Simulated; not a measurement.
**GaN (F-43m): G0W0 levels on several kinds of atomic data**

Aim: G0W0 levels of GaN (F-43m) at Γ with PAW set soft_1, hard PAW, norm-conserving and all-electron data.

Method: G0W0 on PBE, plane waves, several kinds of atomic data.

This is a report of a sequence of runs, with most program output left out.

## Step 1: Set-up

The structure is cubic, space group F-43m (No. 216). Conventional cell: a = 4.507 Å, b = 4.507 Å, c = 4.507 Å, α = 90.00°, β = 90.00°, γ = 90.00°. Nearest to Ga lie 4 N at 1.95 Å. N has 4 Ga at 1.95 Å nearest. Farther neighbours and most contacts between anions are not listed.

Structure file:

```cif
data_structure
_symmetry_space_group_name_H-M 'P 1'
_symmetry_Int_Tables_number 1
_cell_length_a 3.1869
_cell_length_b 3.1869
_cell_length_c 3.1869
_cell_angle_alpha 60.000
_cell_angle_beta 60.000
_cell_angle_gamma 60.000
_cell_volume 22.89
loop_
_atom_site_label
_atom_site_type_symbol
_atom_site_fract_x
_atom_site_fract_y
_atom_site_fract_z
_atom_site_occupancy
Ga1 Ga 0.00000 0.00000 0.00000 1
N2 N 0.75000 0.75000 0.75000 1
```

The cell and positions are those that the Materials Project relaxed with its own functionals (PBE, PBE+U or r2SCAN), kept fixed. This is not the form that GaN usually takes at ambient conditions.

## Step 2: PAW set soft_1 data

G0W0 replaces the xc potential by the self-energy, built once from these orbitals. Only a window of levels is corrected, while the sums run over the empty bands that the input names. This step takes PAW set soft_1 files.

This step: G0W0 on PBE, plane waves, PAW; PAW set soft_1.

The input, input.yaml:

```yaml
crystal:
  lattice:
    - [0.0, 2.2535006075, 2.2535006075]
    - [2.2535006075, 0.0, 2.2535006075]
    - [2.2535006075, 2.2535006075, 0.0]
  atoms:
    - { symbol: Ga, position: [0.0, 0.0, 0.0] }
    - { symbol: "N", position: [0.75, 0.75, 0.75] }
kpoints:
  mp_grid: { grid: [6, 6, 6] }
hamiltonian:
  xc: pbe
  pseudopotentials: { kind: paw, paw: { folder: soft_1 } }
scf:
  occupations: { method: fixed }
gw:
  n_empty_bands: 95
  ecut_chi: 150.0
  qp_bands: [v6, c3]
  qp_kpoints: [[0, 0, 0]]
  screening: { model: contour_deformation }
```

Started as:

```bash
dft run input.yaml --threads 4 --pin off --max-ram 138240MiB --backend cuda --events-out ev --progress --plain --runs-dir out --devices 1 --max-vram 26GiB
```

Elapsed: 5.4 s, on 1 × NVIDIA H100 80GB HBM3 (shared by 3 runs) with 4 threads of AMD EPYC 7R13 (Zen 3), shared host; peak memory 1 GiB; 7.6 s of CPU time.

This step gave:

```
bands summed                                 : 104
RPA ε∞ on this mesh (eigenvalues)            : 6.612, 6.612, 6.612
plane waves in the screening matrix          : 113
q-points in the mesh                         : 216
least direct G0W0 gap on the computed points : 2.820 eV
```

## Step 3: Hard PAW data

This step: G0W0 on PBE, plane waves, PAW.

Changes to input.yaml since step 2:

```diff
@@ -12,3 +12,3 @@
   xc: pbe
-  pseudopotentials: { kind: paw, paw: { folder: soft_1 } }
+  pseudopotentials: { kind: paw, source: dft }
 scf:
```

It took 6.8 s on 1 × NVIDIA H100 80GB HBM3 (shared by 3 runs) with 4 threads; peak memory 1.1 GiB; 10 s of CPU time.

Numbers from this step:

```yaml
bands_summed: 108
rpa_eps_infinity_on_this_mesh_eigenvalues: 6.584, 6.584, 6.584
plane_waves_in_the_screening_matrix: 113
q_points_in_the_mesh: 216
least_direct_g0w0_gap_on_the_computed_points: 2.828 eV
```

## Step 4: Norm-conserving data

This step: G0W0 on PBE, plane waves, norm-conserving pseudopotentials.

Changes to input.yaml since step 3:

```diff
@@ -12,3 +12,3 @@
   xc: pbe
-  pseudopotentials: { kind: paw, source: dft }
+  pseudopotentials: { kind: nc }
 scf:
```

Elapsed: 7 s, on 1 × NVIDIA H100 80GB HBM3 (shared by 3 runs) with 4 threads; peak memory 1.1 GiB; 8.6 s of CPU time.

Numbers from this step:

- bands summed: 104
- RPA ε∞ on this mesh (eigenvalues): 6.569, 6.569, 6.569
- plane waves in the screening matrix: 113
- least direct G0W0 gap on the computed points: 2.870 eV

## Step 5: All-electron data

This step: G0W0 on PBE, plane waves, all-electron datasets made for the crystal.

Changes to input.yaml since step 4:

```diff
@@ -12,3 +12,3 @@
   xc: pbe
-  pseudopotentials: { kind: nc }
+  pseudopotentials: { kind: all_electron }
 scf:
```

It took 15 s on 1 × NVIDIA H100 80GB HBM3 (shared by 3 runs) with 4 threads; peak memory 1.6 GiB; 25 s of CPU time.

This step gave:

| Item | Value |
| --- | --- |
| bands summed | 114 |
| RPA ε∞ on this mesh (eigenvalues) | 6.583, 6.583, 6.583 |
| plane waves in the screening matrix | 113 |
| least direct G0W0 gap on the computed points | 2.826 eV |

## Step 6: The levels at Γ

PBE levels at Γ, in eV from the top filled level at Γ, which need not be the valence top:

```csv
band,PAW set soft_1,hard PAW,norm-conserving,all-electron
v6,-13.489,-13.497,-13.579,-13.497
v5,-13.173,-13.182,-13.272,-13.182
v4,-13.173,-13.182,-13.272,-13.182
v3,0.000,0.000,0.000,0.000
v2,0.000,0.000,0.000,0.000
v1,0.000,0.000,0.000,0.000
c1,1.717,1.732,1.736,1.733
c2,10.314,10.310,10.303,10.310
c3,10.314,10.310,10.303,10.310
```

G0W0 levels at Γ, in eV from the top filled level at Γ, which need not be the valence top:

```csv
band,PAW set soft_1,hard PAW,norm-conserving,all-electron
v6,-15.947,-15.768,-16.039,-15.750
v5,-15.744,-15.553,-15.853,-15.536
v4,-15.744,-15.553,-15.853,-15.536
v3,0.000,0.000,0.000,0.000
v2,0.000,0.000,0.000,0.000
v1,0.000,0.000,0.000,0.000
c1,2.820,2.828,2.870,2.826
c2,11.566,11.557,11.551,11.558
c3,11.566,11.557,11.551,11.558
```

Times are wall times on 1 × NVIDIA H100 80GB HBM3 (shared by 3 runs) with 4 threads of AMD EPYC 7R13 (Zen 3), shared host, good to a factor of about two.

```csv
data,cutoff (eV),plane waves,electrons,time,host memory (GiB)
PAW set soft_1,420,459,18.0,5.4 s,1.0
hard PAW,1020,1687,26.0,6.8 s,1.1
norm-conserving,1240,2229,18.0,7 s,1.1
all-electron,2700,7391,38.0,15 s,1.6
```

## Step 7: Outcome

```json
{"PAW set soft_1": "direct gap at Γ 2.82 eV (start 1.72 eV)", "hard PAW": "direct gap at Γ 2.83 eV (start 1.73 eV)", "norm-conserving": "direct gap at Γ 2.87 eV (start 1.74 eV)", "all-electron": "direct gap at Γ 2.83 eV (start 1.73 eV)", "settings": "6×6×6 mesh, 95 empty bands, screening to 150 eV"}
```

In words: Against the all-electron run, the direct G0W0 gap at Γ differs by −0.01 eV (PAW set soft_1), +0.002 eV (hard PAW) and +0.04 eV (norm-conserving), and the starting gap by −0.02, −0.001 and +0.004 eV. The largest difference in any level is −0.32 eV, for v5 on norm-conserving data. All runs share mesh, empty bands and screening cutoff, which are modest; harder data converge more slowly in bands, so part of the differences is basis error. The many-body steps are scalar-relativistic: spin-orbit coupling is not in them.

[Paths, hosts, dates, memory and timing lines, banners, echoed tables and standing remarks are left out of the program output.]

[Logs are printed without paths, hosts, clocks, repeated set-up lines and the standing remarks that a program may print on its own settings, such as how far it seeks lower states.]

[Runs of the session that timed out or met a known fault of the program may be left out.]

[Cells called generated may have been cut or substituted from an entry of the Crystallography Open Database or the Materials Project.]

[Hosts, paths, dates, database ids (printed as entryN), source tags and the programs' standing remarks are cut or masked in the printed files.]
